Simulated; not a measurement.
# VSe2: parallel and opposed starts, part 2 of 2

Aim: find out whether VSe2 carries moments, and which collinear order costs least.

Plane-wave spin-polarised DFT; first run at PBE with U = 3.2 eV on V d; each input names its own settings.

So far, largest site moment (μB): step 2 (run 1 (ferro +)) 1.51; step 3 (run 2 (antiferro q=(0,1/2,0) +−)) 1.43.

In doubt: warnings of the run leave room for a lower electronic state (step 4), so energies may not be the lowest and differences between runs may mislead.

## 4. Run 3 (antiferro q=(0,0,1/2) +−)

Level of this step: PBE with U = 3.2 eV on V d; plane-wave spin-polarised DFT, collinear, PAW, self-consistent single point; PAW set soft_1.

The density is converged from the given moments; the state reached depends on that start.

The shells start from the occupation matrices of the lowest run so far, in the hope that the orders share one orbital state.

This order needs a doubled cell of 6 atoms.

This run holds the same structure in another cell (b 6.712 → 3.356 Å, c 6.104 → 12.208 Å).

Input file input.yaml:

```yaml
crystal:
  lattice:
    - [3.356, 0.0, 0.0]
    - [-1.678, 2.906381, 0.0]
    - [0.0, 0.0, 12.208]
  atoms:
    - { symbol: V, position: [0.0, 0.0, 0.0], spin: 2.0 }
    - { symbol: V, position: [0.0, 0.0, 0.5], spin: -2.0 }
    - { symbol: Se, position: [0.66666667, 0.33333333, 0.37936453] }
    - { symbol: Se, position: [0.66666667, 0.33333333, 0.87936453] }
    - { symbol: Se, position: [0.33333333, 0.66666667, 0.12063547] }
    - { symbol: Se, position: [0.33333333, 0.66666667, 0.62063547] }
magnetization:
  spin_polarized: true
kpoints:
  mp_grid: { grid: [8, 8, 2] }
hamiltonian:
  xc: pbe
  hubbard:
    occupation_matrices:
      a0_more:
        matrix:
          - [0.2488, 0.0, -0.0954, 0.1525, 0.0]
          - [0.0, 0.6239, 0.0, 0.0, -0.1967]
          - [-0.0954, 0.0, 0.605, -0.1968, 0.0]
          - [0.1525, 0.0, -0.1968, 0.6227, 0.0]
          - [0.0, -0.1967, 0.0, 0.0, 0.6498]
      a0_less:
        matrix:
          - [0.1258, 0.0, -0.0107, -0.0136, 0.0]
          - [0.0, 0.3033, 0.0, 0.0, 0.1173]
          - [-0.0107, 0.0, 0.273, 0.1122, 0.0]
          - [-0.0136, 0.0, 0.1122, 0.1711, 0.0]
          - [0.0, 0.1173, 0.0, 0.0, 0.1586]
    sites:
      - { site: 0, l: d, u_eff: 3.2, starting_ns: [{ spin: up, occupation_matrix: a0_more }, { spin: down, occupation_matrix: a0_less }] }
      - { site: 1, l: d, u_eff: 3.2, starting_ns: [{ spin: up, occupation_matrix: a0_less }, { spin: down, occupation_matrix: a0_more }] }
    projectors: ortho-atomic
  pseudopotentials: { kind: paw, paw: { folder: soft_1 } }
scf:
  occupations: { method: fermi_dirac, width: 0.05 }
  lower_state_search: "off"
checkpoint:
  write: ground.run
  compress: false
  write_wavefunctions: false
  write_every: 100000
```

Started as:

```sh
dft run input.yaml --threads 4 --pin off --max-ram 8192MiB --backend cpu --events-out ev --progress --plain --runs-dir out
```

Numbers of over 12 decimals in the logs are rounded to 6 here.

The program printed:

```text
Warning: crystal.symmetry: narrowed to the stabiliser of the occupation matrices — unitary ops 12 → 4, anti-unitary 12 → 4; lowered by the specified shells (site 0, l: d), (site 1, l: d); largest admitted image defect 6.7e-16, smallest excluded 2.3e-1 — at a splitting's scale: the group the occupation matrices' own texture admits
[...]
Crystal: 6 atoms, lattice volume = 119.075 Å³
[...]
Free energy (F): -27698.725244 eV
[...]
Internal energy: -27698.695927 eV  (E = F + TS)
E sigma→0 (E₀):  -27698.710585 eV
Entropy (-TS):   -0.029317 eV (-4.886 meV/atom)
Fermi energy:    10.190846 eV
[...]
--- Specified on-site occupations, and those of the state reported ---
  electrons in the specified blocks: 7.5640 specified, 7.5461 found
[...]
Occupation matrices written to <dir>
[key lines of the parts left out:]
SCF converged after 33 iterations
Magnetization: 0.0000 μB (45.0000 up, 45.0000 down)
```

Wall time 9.8 s (4 threads of Intel Xeon Platinum 8488C (Sapphire Rapids), shared host); peak memory 0.84 GiB; 37 s of CPU time.

Site moment by atom:

```
atom  site moment (μB)
  V1              1.52
  V2             -1.52
 Se3              0.15
 Se4             -0.15
 Se5             -0.15
 Se6              0.15
```

The run ends antiferromagnetic, with moments up to 1.52 μB, 1.87 meV an atom above the first run in free energy.

## 5. Order 4, typed as ferro +

A self-consistent run from these starting moments shows which magnetic state they lead to.

The same order again, its shells started from the orbital state of the lowest run.

input.yaml, as its differences from that of step 4:

```diff
@@ -4,10 +4,7 @@
     - [-1.678, 2.906381, 0.0]
-    - [0.0, 0.0, 12.208]
+    - [0.0, 0.0, 6.104]
   atoms:
     - { symbol: V, position: [0.0, 0.0, 0.0], spin: 2.0 }
-    - { symbol: V, position: [0.0, 0.0, 0.5], spin: -2.0 }
-    - { symbol: Se, position: [0.66666667, 0.33333333, 0.37936453] }
-    - { symbol: Se, position: [0.66666667, 0.33333333, 0.87936453] }
-    - { symbol: Se, position: [0.33333333, 0.66666667, 0.12063547] }
-    - { symbol: Se, position: [0.33333333, 0.66666667, 0.62063547] }
+    - { symbol: Se, position: [0.66666667, 0.33333333, 0.75872906] }
+    - { symbol: Se, position: [0.33333333, 0.66666667, 0.24127094] }
 magnetization:
@@ -15,3 +12,3 @@
 kpoints:
-  mp_grid: { grid: [8, 8, 2] }
+  mp_grid: { grid: [8, 8, 4] }
 hamiltonian:
@@ -36,3 +33,2 @@
       - { site: 0, l: d, u_eff: 3.2, starting_ns: [{ spin: up, occupation_matrix: a0_more }, { spin: down, occupation_matrix: a0_less }] }
-      - { site: 1, l: d, u_eff: 3.2, starting_ns: [{ spin: up, occupation_matrix: a0_less }, { spin: down, occupation_matrix: a0_more }] }
     projectors: ortho-atomic
```

The program printed:

```text
[...]
Crystal: 3 atoms, lattice volume = 59.537 Å³
Basis set: ecut = 420 eV, 1173 PW (Γ)
Bands: 29, of which v1, the nominal top of the filled ones, is band 23 counted from 1 (22 counted from 0)
Symmetry: 4 space group operations
k-points: 78 of 256
[...]
Starting moments: Σ|m| = 2 μB on 1 of 3 sites
[...]
Free energy (F): -13849.368223 eV
[...]
Internal energy: -13849.355875 eV  (E = F + TS)
E sigma→0 (E₀):  -13849.362049 eV
Entropy (-TS):   -0.012347 eV (-4.116 meV/atom)
Fermi energy:    10.199440 eV
[...]
--- Specified on-site occupations, and those of the state reported ---
  electrons in the specified blocks: 3.7820 specified, 3.7749 found
[...]
Occupation matrices written to <dir>
[key lines of the parts left out:]
SCF converged after 22 iterations
Magnetization: 1.3069 μB (23.1535 up, 21.8465 down)
```

The job ended after 5.2 s (4 threads; peak memory 0.58 GiB; 19 s of CPU time).

The run ends ferromagnetic, with moments up to 1.51 μB.

It ends on the same state as the earlier run of this order.

## 6. Energies of the orders

Lowest of the starts tried; no proof of the ground state. Ranking, by row:

```
             typed order        final state  order kept  energy over the lowest (meV an atom)  energy (meV a magnetic atom)  largest moment (μB)  net moment (μB a cell)  atoms
antiferro q=(0,1/2,0) +-  antiferromagnetic         yes                                     0                             0                1.426                       0      6
                 ferro +      ferromagnetic         yes                                 7.238                         21.71                1.507                   1.307      3
antiferro q=(0,0,1/2) +-  antiferromagnetic         yes                                 9.105                         27.32                1.517                       0      6
```

## 7. Check by the couplings

Couplings from a run on the lowest state (constrained moments), for some of the shells:

```
pair  distance (Å)  mean J (meV)  range within the shell (meV)
 V–V          3.36         -4.13                           8.2
 V–V          5.81          2.55                           1.2
 V–V          6.10         0.303                             0
 V–V          6.71          3.75                          0.32
 V–V          6.97        0.0892                          0.22
 V–V          8.43       -0.0388                          0.13
 V–V          8.88         0.468                          0.53
 V–V          9.07       -0.0173                          0.18
```

With E = −Σ J e·e over ordered pairs, summed pair by pair out to 11.63 Å, the orders cost (meV a magnetic atom):

```
             typed order  self-consistent  from the couplings
antiferro q=(0,1/2,0) +-              0.0                 0.0
                 ferro +             21.7                31.3
antiferro q=(0,0,1/2) +-             27.3                32.3
```

## 8. Summary of results

- lowest state found: antiferromagnetic (typed antiferro q=(0,1/2,0) +−)
- largest site moment in that state: 1.43 μB
- net moment a cell in that state: 0 μB
- next state: ferromagnetic, 21.7 meV a magnetic atom higher

In words: Of the runs that finished, the antiferromagnetic state from the start «antiferro q=(0,1/2,0) +−» lies lowest, with moments up to 1.43 μB, 22 meV a magnetic atom below the next, a ferromagnetic state. The couplings rank the orders as the self-consistent runs do; the largest miss is 9.58 meV, on an order at 21.7 meV.

**Limits.** Only free energies at a smearing of 0.05 eV are compared; with states at the Fermi level the differences shift at zero width. Only the starts of this study were tried; further patterns, canted and longer-period orders are not in the ranking. The cell is a database entry; whether it is the phase that this substance takes at low temperature was not checked, so the results belong to this structure alone. The program's own search for lower states was off in the run that this rests on. This state has no gap, for one spin at least. Whether the real crystal is a metal was not checked: correlation or a distortion that this level or cell lacks can open a gap in such compounds, and a U can create order in a metal.

[Logs and program files are shortened in this print: banners, set-up blocks, solver, clock and traceback lines can be left out without a mark of their own.]

[Logs are printed without paths, hosts, clocks, repeated set-up lines and the standing remarks that a program may print on its own settings, such as how far it seeks lower states.]

[Hosts, paths, dates, database ids (printed as entryN), source tags and the programs' standing remarks are cut or masked in the printed files.]

[Where a cell is said to come from a database of computed structures, the database is the Materials Project.]
